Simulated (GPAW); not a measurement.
# LiH (Fm-3m): dielectric function

Wanted: the dielectric function of LiH (Fm-3m), with cost.

Program: GPAW 26.7.0. Level of theory: PBE and many-body steps on it, plane waves. Results are calculated unless marked as measured.

The database entry behind the starting cell differs from later determinations by our own check (the deuteride, about 0.2 % short), so it need not match the best structure at ambient conditions.

### 1. Set-up

It takes space group Fm-3m (No. 225, cubic). Conventional cell: a = 4.074 Å, b = 4.074 Å, c = 4.074 Å, α = 90.00°, β = 90.00°, γ = 90.00°. Li has 6 H at 2.04 Å nearest. Nearest to H lie 6 Li at 2.04 Å. Farther neighbours are not listed.

Structure file:

```
Li H
1.0
     0.00000    2.03675    2.03675
     2.03675    0.00000    2.03675
     2.03675    2.03675    0.00000
Li H
1 1
Direct
  0.00000 0.00000 0.00000
  0.50000 0.50000 0.50000
```

The cell and positions come from the Crystallography Open Database and are kept as given unless a step says otherwise.

### 2. Empty states on the mesh, 12×12×12 mesh, 22 bands

This step: GPAW 26.7.0; DFT, PBE, plane waves, PAW.

The sums over transitions need many empty states on a uniform mesh; this step solves for them.

Input file run.py:

```python
import json
import numpy as np
from gpaw.mpi import world
from gpaw import GPAW

calc = GPAW('gs.gpw').fixed_density(kpts={'size': (12, 12, 12), 'gamma': True},
    nbands=28,
    convergence={'bands': 22},
    txt='nscf.txt')
calc.write('full.gpw', mode='all')
res = {}
kpts = calc.get_ibz_k_points()
res['kpts'] = kpts
res['eigenvalues'] = [calc.get_eigenvalues(kpt=k) for k in range(len(kpts))]
res['n_electrons'] = calc.get_number_of_electrons()

if world.rank == 0:
    with open('result.json', 'w') as f:
        json.dump(res, f, default=lambda x: x.tolist())
```

The run is started by

```console
$ mpirun -n 4 gpaw python run.py
```

Numbers of over 12 decimals in the logs are rounded to 6 here.

The program printed:

```text
Diagonalizing LCAO Hamiltonian
Converting LCAO to pw mode
convergence criteria:
- Maximum integral of absolute [eigenst]ate change: 4e-08 eV^2 / valence electron
maximum number of iterations: 100

SCF iterations
|iter     |     time |      energy | eigst |  dens |
|iter:   1|  |             | +4.33 |       |
|iter:   2|  |             | +2.55 |       |
|iter:   3|  |             | -0.05 |       |
[...]
|iter:   7|  |             | -5.89 |       |
|iter:   8|  |             | -6.73 |       |
|iter:   9|  |             | -7.55c|       |
SCF steps: 9
  __  _  _
 | _ |_)|_||  |
 |__||  | ||/\| - 26.7.0

Input parameters:
  mode=PW(ecut=600.0),
  convergence={'bands': 22},
  gpts=array([18, 18, 18]),
  kpts=MonkhorstPack(size=(12, 12, 12), gamma=True),
  maxiter=100,
  nbands=28,
  occupations=Occupations(name='fermi-dirac', width=0.001, fixmagmom=False),
  parallel={},
  xc=XC(name='PBE')
# Writing to full.gpw (mode='all')
  [... matrices ...]

timing:  # [seconds]
  Total: 0.061  # ━━━━━━━━━━━━━━━━━━━━━━━━━━━━━━━━━━━━━━━━━━━━━━━━━━━━━━━━━━━
```

The job ended after 12 s (4 MPI ranks of Intel Xeon Platinum 8259CL at 2.50GHz (Skylake/Cascade Lake), shared host; peak memory 0.62 GiB; 49 s of CPU time).

This step gave:

```
gap                                                           : 2.999 eV
k of the valence top                                          : 0.5, 0.5, 0
k of the conduction bottom                                    : 0.5, 0.5, 0
least direct gap                                              : 2.999 eV
k points computed                                             : 72
lowest point of the top converged band, above the valence top : 55.5302 eV
```

On this mesh the gap is 2.999 eV.

### 3. RPA response

The response function is computed on a frequency grid, with local fields up to the given cutoff.

This step: linear response, RPA, on PBE, plane waves, PAW.

Input file run.py:

```python
import json
import numpy as np
from gpaw.mpi import world
from gpaw.response.df import DielectricFunction

df = DielectricFunction('full.gpw',
    ecut=50,
    nbands=22,
    eta=0.2,
    frequencies={'type': 'nonlinear', 'domega0': 0.05, 'omega2': 10.0},
    intraband=False,
    txt='df.txt')
res = {'optical': {}, 'eels': []}
for d in 'x':
    y0, y = df.get_dielectric_function(direction=d, xc='RPA', filename=None)
    res['optical'][d] = [y0.real, y0.imag, y.real, y.imag]
res['w'] = df.get_frequencies()
for q_c in [[0.0833333333, 0, 0], [0.25, 0, 0], [0.5, 0, 0], [0.75, 0, 0], [1.25, 0, 0]]:
    res['eels'].append(df.get_eels_spectrum(q_c=q_c, xc='RPA', filename=None))

if world.rank == 0:
    with open('result.json', 'w') as f:
        json.dump(res, f, default=lambda x: x.tolist())
```

The run is started by

```console
$ mpirun -n 4 gpaw python run.py
```

The program printed:

```text
Using integrator: PointIntegrator
NonLinearFrequencyDescriptor(from 0.000 to 73.126 eV, 364 points)
Nonperiodic BCs:  [False False False]
Using integrator: PointIntegrator
NonLinearFrequencyDescriptor(from 0.000 to 73.126 eV, 364 points)
Nonperiodic BCs:  [False False False]

Calculating chi0 body with:
    Ground state adapter containing:
    Number of spins: 1
    Number of kpoints: 1728
    Number of irreducible kpoints: 72
    Number of completely occupied states: 1
    Number of partially occupied states: 1
    Occupied states memory: 0.088989 M / cpu

    Linear response parametrization:
    q_c: [0.0, 0.0, 0.0]
    Number of frequency points: 364
    Planewave cutoff: 50.0
    Number of bands: 22
    Number of planewaves: 15
    Broadening (eta): 0.2
    comm.size: 4
    kncomm.size: 4
    blockcomm.size: 1

    Memory estimate of potentially large arrays:
        chi0_wGG: 1.249695 M / cpu
Integrating chi0 body.

Symmetries of q_c:
    Direct symmetries (Uq -> q): 48
    Indirect symmetries (TUq -> q): 0
In total 48 allowed symmetries.

  [... matrices ...]
72 groups of equivalent kpoints. 95.833333% reduction.

Integral kind: spectral function

Calculating chi0 optical extensions with:
    Ground state adapter containing:
    Number of spins: 1
    Number of kpoints: 1728
    Number of irreducible kpoints: 72
    Number of completely occupied states: 1
    Number of partially occupied states: 1
    Occupied states memory: 0.088989 M / cpu

    Linear response parametrization:
    Number of frequency points: 364
    Planewave cutoff: 50.0
    Number of bands: 22
    Number of planewaves: 15
    Broadening (eta): 0.2
Integrating chi0 head and wings.

Symmetries of q_c:
    Direct symmetries (Uq -> q): 48
    Indirect symmetries (TUq -> q): 0
In total 48 allowed symmetries.

  [... matrices ...]
72 groups of equivalent kpoints. 95.833333% reduction.

Integral kind: spectral function wings

Calculating chi0 body with:
    Ground state adapter containing:
    Number of spins: 1
    Number of kpoints: 1728
    Number of irreducible kpoints: 72
    Number of completely occupied states: 1
    Number of partially occupied states: 1
    Occupied states memory: 0.088989 M / cpu

    Linear response parametrization:
    q_c: [0.0833333333, 0.0, 0.0]
    Number of frequency points: 364
    Planewave cutoff: 50.0
    Number of bands: 22
    Number of planewaves: 15
    Broadening (eta): 0.2
    comm.size: 4
    kncomm.size: 4
    blockcomm.size: 1

    Memory estimate of potentially large arrays:
        chi0_wGG: 1.249695 M / cpu
Integrating chi0 body.

Symmetries of q_c:
    Direct symmetries (Uq -> q): 6
    Indirect symmetries (TUq -> q): 0
In total 6 allowed symmetries.

  [... matrices ...]
364 groups of equivalent kpoints. 78.935185% reduction.

Integral kind: spectral function

[... 4 further calls ...]
```

The job ended after 12 s (4 MPI ranks; peak memory 0.68 GiB; 45 s of CPU time).

Numbers from this step:

* ε at zero frequency: 3.879
* the same without local fields: 4.268

The static value is 3.88.

The ε₂ has structure finer than the step of the table below, so its rows give means over 2 eV, whole bins alone (the curve runs from 0 to 39.8 eV). Peaks (eV: height): xx, no local fields 4.4: 4.71, 6.0: 6.24, 7.2: 6.01; xx, local fields 4.4: 3.98, 6.2: 4.89, 7.2: 5.34, 8.2: 3.99.

RPA, broadening 0.2 eV. The ε₂ by photon energy; means over each step:

| photon energy (eV) | xx, no local fields | xx, local fields |
| --- | --- | --- |
| 2 | 0.321 | 0.275 |
| 4 | 3.36 | 2.83 |
| 6 | 4.74 | 3.81 |
| 8 | 3.86 | 3.68 |
| 10 | 1.37 | 1.42 |
| 12 | 0.886 | 0.943 |
| 14 | 0.465 | 0.587 |
| 16 | 0.231 | 0.304 |
| 18 | 0.149 | 0.190 |
| 20 | 0.0843 | 0.101 |
| 22 | 0.0699 | 0.0775 |
| 24 | 0.0585 | 0.0641 |
| 26 | 0.0520 | 0.0603 |
| 28 | 0.0410 | 0.0603 |
| 30 | 0.0226 | 0.0369 |
| 32 | 0.0184 | 0.0284 |
| 34 | 0.0166 | 0.0234 |
| 36 | 0.0154 | 0.0233 |
| 38 | 0.0125 | 0.0204 |

The loss function, xx has structure finer than the step of the table below, so its rows give means over 1 eV, whole bins alone (the curve runs from 0 to 39.8 eV). Peaks (eV: height): 14.0: 2.30, 15.2: 2.41.

Optical limit, local fields. The loss function, xx by energy loss; means over each step:

| energy loss (eV) | loss function, xx |
| --- | --- |
| 1 | 0.00304 |
| 2 | 0.00818 |
| 3 | 0.0416 |
| 4 | 0.104 |
| 5 | 0.154 |
| 6 | 0.155 |
| 7 | 0.194 |
| 8 | 0.272 |
| 9 | 0.410 |
| 10 | 0.670 |
| 11 | 0.939 |
| 12 | 1.01 |
| 13 | 1.24 |
| 14 | 1.81 |
| 15 | 2.02 |
| 16 | 1.97 |
| 17 | 1.25 |
| 18 | 0.960 |
| 19 | 0.526 |
| 20 | 0.342 |
| 21 | 0.201 |
| 22 | 0.173 |
| 23 | 0.157 |
| 24 | 0.117 |
| 25 | 0.113 |
| 26 | 0.101 |
| 27 | 0.107 |
| 28 | 0.0963 |
| 29 | 0.0829 |
| 30 | 0.0586 |
| 31 | 0.0451 |
| 32 | 0.0430 |
| 33 | 0.0296 |
| 34 | 0.0331 |
| 35 | 0.0312 |
| 36 | 0.0316 |
| 37 | 0.0308 |
| 38 | 0.0275 |
| 39 | 0.0178 |

The -Im 1/eps(q) has structure finer than the step of the table below, so its rows give means over 2.5 eV, whole bins alone (the curve runs from 0 to 39.8 eV). Peaks (eV: height): q = 0.223 1/A 15.60: 2.33; q = 0.668 1/A 16.40: 2.04; q = 1.336 1/A 17.40: 1.22, 20.00: 0.777, 21.80: 0.657, 23.60: 0.576; q = 2.004 1/A 18.40: 0.549, 25.60: 0.432, 30.60: 0.344, 34.00: 0.305; q = 3.340 1/A 27.40: 0.0871, 30.40: 0.105, 33.00: 0.100, 37.60: 0.107.

RPA, local fields; q along the first reciprocal vector. Table of -Im 1/eps(q) by energy loss; means over each step:

| energy loss (eV) | q = 0.223 1/A | q = 0.668 1/A | q = 1.336 1/A | q = 2.004 1/A | q = 3.340 1/A |
| --- | --- | --- | --- | --- | --- |
| 2.5 | 0.0205 | 0.00602 | 0.00312 | 0.00193 | 1.8e-4 |
| 5.0 | 0.138 | 0.0997 | 0.0351 | 0.0314 | 0.00207 |
| 7.5 | 0.224 | 0.197 | 0.171 | 0.0915 | 0.00488 |
| 10.0 | 0.631 | 0.456 | 0.262 | 0.144 | 0.00871 |
| 12.5 | 1.08 | 0.795 | 0.363 | 0.156 | 0.0137 |
| 15.0 | 1.94 | 1.52 | 0.598 | 0.232 | 0.0263 |
| 17.5 | 1.25 | 1.46 | 1.04 | 0.458 | 0.0632 |
| 20.0 | 0.409 | 0.554 | 0.695 | 0.362 | 0.0662 |
| 22.5 | 0.190 | 0.254 | 0.526 | 0.281 | 0.0507 |
| 25.0 | 0.124 | 0.179 | 0.460 | 0.370 | 0.0618 |
| 27.5 | 0.109 | 0.137 | 0.257 | 0.399 | 0.0806 |
| 30.0 | 0.0646 | 0.0805 | 0.159 | 0.293 | 0.0836 |
| 32.5 | 0.0379 | 0.0519 | 0.116 | 0.231 | 0.0867 |
| 35.0 | 0.0298 | 0.0361 | 0.0696 | 0.229 | 0.0901 |
| 37.5 | 0.0279 | 0.0292 | 0.0483 | 0.148 | 0.0987 |

### 4. ALDA response

This step: linear response, ALDA, on PBE, plane waves, PAW.

Changes to run.py since step 3:

```diff
@@ -14,7 +14,7 @@
 for d in 'x':
-    y0, y = df.get_dielectric_function(direction=d, xc='RPA', filename=None)
+    y0, y = df.get_dielectric_function(direction=d, xc='ALDA', filename=None)
     res['optical'][d] = [y0.real, y0.imag, y.real, y.imag]
 res['w'] = df.get_frequencies()
-for q_c in [[0.0833333333, 0, 0], [0.25, 0, 0], [0.5, 0, 0], [0.75, 0, 0], [1.25, 0, 0]]:
-    res['eels'].append(df.get_eels_spectrum(q_c=q_c, xc='RPA', filename=None))
+for q_c in [[0.5, 0, 0]]:
+    res['eels'].append(df.get_eels_spectrum(q_c=q_c, xc='ALDA', filename=None))
```

The run is started by

```console
$ mpirun -n 4 gpaw python run.py
```

The program printed:

```text
Using integrator: PointIntegrator
NonLinearFrequencyDescriptor(from 0.000 to 73.126 eV, 364 points)
Nonperiodic BCs:  [False False False]
Using integrator: PointIntegrator
NonLinearFrequencyDescriptor(from 0.000 to 73.126 eV, 364 points)
Nonperiodic BCs:  [False False False]

Calculating chi0 body with:
    Ground state adapter containing:
    Number of spins: 1
    Number of kpoints: 1728
    Number of irreducible kpoints: 72
    Number of completely occupied states: 1
    Number of partially occupied states: 1
    Occupied states memory: 0.088989 M / cpu

    Linear response parametrization:
    q_c: [0.0, 0.0, 0.0]
    Number of frequency points: 364
    Planewave cutoff: 50.0
    Number of bands: 22
    Number of planewaves: 15
    Broadening (eta): 0.2
    comm.size: 4
    kncomm.size: 4
    blockcomm.size: 1

    Memory estimate of potentially large arrays:
        chi0_wGG: 1.249695 M / cpu
Integrating chi0 body.

Symmetries of q_c:
    Direct symmetries (Uq -> q): 48
    Indirect symmetries (TUq -> q): 0
In total 48 allowed symmetries.

  [... matrices ...]
72 groups of equivalent kpoints. 95.833333% reduction.

Integral kind: spectral function

Calculating chi0 optical extensions with:
    Ground state adapter containing:
    Number of spins: 1
    Number of kpoints: 1728
    Number of irreducible kpoints: 72
    Number of completely occupied states: 1
    Number of partially occupied states: 1
    Occupied states memory: 0.088989 M / cpu

    Linear response parametrization:
    Number of frequency points: 364
    Planewave cutoff: 50.0
    Number of bands: 22
    Number of planewaves: 15
    Broadening (eta): 0.2
Integrating chi0 head and wings.

Symmetries of q_c:
    Direct symmetries (Uq -> q): 48
    Indirect symmetries (TUq -> q): 0
[...]
Calculating PAW corrections

    RSHE of atom 0
      (l,m)   max weight  avg weight  included
      (0,0)   1.00000000  1.00000000  yes
      (1,-1)  0.00000000  0.00000000  yes
      (1,0)   0.00000000  0.00000000  yes
[...]
In total: 1.0 of the surface norm square is covered on average
      In total: 1.0 of the surface norm square could be covered on average

    RSHE of atom 1
      (l,m)   max weight  avg weight  included
[...]
In total: 1.0 of the surface norm square is covered on average
      In total: 1.0 of the surface norm square could be covered on average

  [... matrices ...]

Calculating chi0 body with:
    Ground state adapter containing:
    Number of spins: 1
    Number of kpoints: 1728
    Number of irreducible kpoints: 72
    Number of completely occupied states: 1
    Number of partially occupied states: 1
    Occupied states memory: 0.088989 M / cpu

    Linear response parametrization:
    q_c: [0.5, 0.0, 0.0]
    Number of frequency points: 364
    Planewave cutoff: 50.0
    Number of bands: 22
    Number of planewaves: 14
    Broadening (eta): 0.2
    comm.size: 4
    kncomm.size: 4
    blockcomm.size: 1

    Memory estimate of potentially large arrays:
        chi0_wGG: 1.088623046875 M / cpu
Integrating chi0 body.

Symmetries of q_c:
    Direct symmetries (Uq -> q): 12
    Indirect symmetries (TUq -> q): 0
In total 12 allowed symmetries.

  [... matrices ...]
189 groups of equivalent kpoints. 89.0625% reduction.

Integral kind: spectral function

Calculating ALDA kernel
Calculating f(G)
    Calculating PAW corrections

    RSHE of atom 0
      (l,m)   max weight  avg weight  included
[...]
In total: 1.0 of the surface norm square is covered on average
      In total: 1.0 of the surface norm square could be covered on average

    RSHE of atom 1
      (l,m)   max weight  avg weight  included
[...]
(2,1)   0.00000000  0.00000000  yes
      (2,2)   0.00000000  0.00000000  yes
      In total: 1.0 of the surface norm square is covered on average
      In total: 1.0 of the surface norm square could be covered on average
```

Elapsed: 6.2 s, on 4 MPI ranks; peak memory 0.69 GiB; 24 s of CPU time.

Numbers from this step:

* ε at zero frequency: 4.194
* the same without local fields: 4.268

The static value is 4.19.

The ε₂ has structure finer than the step of the table below, so its rows give means over 1 eV, whole bins alone (the curve runs from 0 to 39.8 eV). Peaks (eV: height): xx, no local fields 4.4: 4.71, 6.0: 6.24, 7.2: 6.01; xx, local fields 4.4: 4.57, 6.0: 5.94, 7.2: 5.89.

ALDA, broadening 0.2 eV. Table of ε₂ by photon energy; means over each step:

| photon energy (eV) | xx, no local fields | xx, local fields |
| --- | --- | --- |
| 1 | 0.0582 | 0.0566 |
| 2 | 0.200 | 0.195 |
| 3 | 1.57 | 1.53 |
| 4 | 3.74 | 3.63 |
| 5 | 3.71 | 3.58 |
| 6 | 4.99 | 4.77 |
| 7 | 5.33 | 5.17 |
| 8 | 3.82 | 3.79 |
| 9 | 2.01 | 2.05 |
| 10 | 1.39 | 1.40 |
| 11 | 0.994 | 1.00 |
| 12 | 0.943 | 0.959 |
| 13 | 0.670 | 0.702 |
| 14 | 0.421 | 0.445 |
| 15 | 0.338 | 0.359 |
| 16 | 0.230 | 0.244 |
| 17 | 0.182 | 0.192 |
| 18 | 0.152 | 0.162 |
| 19 | 0.104 | 0.110 |
| 20 | 0.0881 | 0.0915 |
| 21 | 0.0646 | 0.0660 |
| 22 | 0.0704 | 0.0712 |
| 23 | 0.0652 | 0.0671 |
| 24 | 0.0593 | 0.0615 |
| 25 | 0.0518 | 0.0550 |
| 26 | 0.0559 | 0.0587 |
| 27 | 0.0494 | 0.0539 |
| 28 | 0.0409 | 0.0455 |
| 29 | 0.0302 | 0.0341 |
| 30 | 0.0226 | 0.0251 |
| 31 | 0.0208 | 0.0229 |
| 32 | 0.0185 | 0.0206 |
| 33 | 0.0151 | 0.0166 |
| 34 | 0.0178 | 0.0195 |
| 35 | 0.0149 | 0.0159 |
| 36 | 0.0161 | 0.0170 |
| 37 | 0.0152 | 0.0161 |
| 38 | 0.0125 | 0.0133 |
| 39 | 0.00871 | 0.00924 |

### 5. RPA response, local-field cutoff (12×12×12 mesh, 22 bands, screening to 100 eV, broadening 0.2 eV)

This step: linear response, RPA, on PBE, plane waves, PAW.

Changes to run.py since step 4:

```diff
@@ -6,3 +6,3 @@
 df = DielectricFunction('full.gpw',
-    ecut=50,
+    ecut=100,
     nbands=22,
@@ -14,3 +14,3 @@
 for d in 'x':
-    y0, y = df.get_dielectric_function(direction=d, xc='ALDA', filename=None)
+    y0, y = df.get_dielectric_function(direction=d, xc='RPA', filename=None)
     res['optical'][d] = [y0.real, y0.imag, y.real, y.imag]
@@ -18,3 +18,3 @@
 for q_c in [[0.5, 0, 0]]:
-    res['eels'].append(df.get_eels_spectrum(q_c=q_c, xc='ALDA', filename=None))
+    res['eels'].append(df.get_eels_spectrum(q_c=q_c, xc='RPA', filename=None))
```

The run is started by

```console
$ mpirun -n 4 gpaw python run.py
```

The program printed:

```text
Using integrator: PointIntegrator
NonLinearFrequencyDescriptor(from 0.000 to 73.126 eV, 364 points)
Nonperiodic BCs:  [False False False]
Using integrator: PointIntegrator
NonLinearFrequencyDescriptor(from 0.000 to 73.126 eV, 364 points)
Nonperiodic BCs:  [False False False]

Calculating chi0 body with:
    Ground state adapter containing:
    Number of spins: 1
    Number of kpoints: 1728
    Number of irreducible kpoints: 72
    Number of completely occupied states: 1
    Number of partially occupied states: 1
    Occupied states memory: 0.088989 M / cpu

    Linear response parametrization:
    q_c: [0.0, 0.0, 0.0]
    Number of frequency points: 364
    Planewave cutoff: 100.0
    Number of bands: 22
    Number of planewaves: 51
    Broadening (eta): 0.2
    comm.size: 4
    kncomm.size: 4
    blockcomm.size: 1

    Memory estimate of potentially large arrays:
        chi0_wGG: 14.446472 M / cpu
Integrating chi0 body.

Symmetries of q_c:
    Direct symmetries (Uq -> q): 48
    Indirect symmetries (TUq -> q): 0
In total 48 allowed symmetries.

  [... matrices ...]
72 groups of equivalent kpoints. 95.833333% reduction.

Integral kind: spectral function

Calculating chi0 optical extensions with:
    Ground state adapter containing:
    Number of spins: 1
    Number of kpoints: 1728
    Number of irreducible kpoints: 72
    Number of completely occupied states: 1
    Number of partially occupied states: 1
    Occupied states memory: 0.088989 M / cpu

    Linear response parametrization:
    Number of frequency points: 364
    Planewave cutoff: 100.0
    Number of bands: 22
    Number of planewaves: 51
    Broadening (eta): 0.2
Integrating chi0 head and wings.

Symmetries of q_c:
    Direct symmetries (Uq -> q): 48
    Indirect symmetries (TUq -> q): 0
In total 48 allowed symmetries.

  [... matrices ...]
72 groups of equivalent kpoints. 95.833333% reduction.

Integral kind: spectral function wings

Calculating chi0 body with:
    Ground state adapter containing:
    Number of spins: 1
    Number of kpoints: 1728
    Number of irreducible kpoints: 72
    Number of completely occupied states: 1
    Number of partially occupied states: 1
    Occupied states memory: 0.088989 M / cpu

    Linear response parametrization:
    q_c: [0.5, 0.0, 0.0]
    Number of frequency points: 364
    Planewave cutoff: 100.0
    Number of bands: 22
    Number of planewaves: 40
    Broadening (eta): 0.2
    comm.size: 4
    kncomm.size: 4
    blockcomm.size: 1

    Memory estimate of potentially large arrays:
        chi0_wGG: 8.88671875 M / cpu
Integrating chi0 body.

Symmetries of q_c:
    Direct symmetries (Uq -> q): 12
    Indirect symmetries (TUq -> q): 0
In total 12 allowed symmetries.

  [... matrices ...]
189 groups of equivalent kpoints. 89.0625% reduction.

Integral kind: spectral function
```

Run time: 7.4 s. Hardware: 4 MPI ranks; peak memory 0.73 GiB; 29 s of CPU time.

This step gave:

```
ε at zero frequency           : 3.874
the same without local fields : 4.268
```

The static value is 3.87.

The ε₂ has structure finer than the step of the table below, so its rows give means over 2 eV, whole bins alone (the curve runs from 0 to 39.8 eV). Peaks (eV: height): xx, no local fields 4.4: 4.71, 6.0: 6.24, 7.2: 6.01; xx, local fields 4.4: 3.97, 6.2: 4.88, 7.2: 5.33, 8.2: 3.99.

RPA, broadening 0.2 eV. Table of ε₂ by photon energy; means over each step:

| photon energy (eV) | xx, no local fields | xx, local fields |
| --- | --- | --- |
| 2 | 0.321 | 0.275 |
| 4 | 3.36 | 2.83 |
| 6 | 4.74 | 3.80 |
| 8 | 3.86 | 3.68 |
| 10 | 1.37 | 1.42 |
| 12 | 0.886 | 0.942 |
| 14 | 0.465 | 0.588 |
| 16 | 0.231 | 0.305 |
| 18 | 0.149 | 0.190 |
| 20 | 0.0843 | 0.101 |
| 22 | 0.0699 | 0.0774 |
| 24 | 0.0585 | 0.0639 |
| 26 | 0.0520 | 0.0599 |
| 28 | 0.0410 | 0.0599 |
| 30 | 0.0226 | 0.0369 |
| 32 | 0.0184 | 0.0282 |
| 34 | 0.0166 | 0.0231 |
| 36 | 0.0154 | 0.0230 |
| 38 | 0.0125 | 0.0205 |

[end of part 1 of 2]

[Paths, hosts, dates, memory and timing lines, banners, echoed tables and standing remarks are left out of the program output.]

[Logs are printed without paths, hosts, clocks, repeated set-up lines and the standing remarks that a program may print on its own settings, such as how far it seeks lower states.]

[Runs of the session that timed out or met a known fault of the program may be left out.]

[Hosts, paths, dates, database ids (printed as entryN), source tags and the programs' standing remarks are cut or masked in the printed files.]
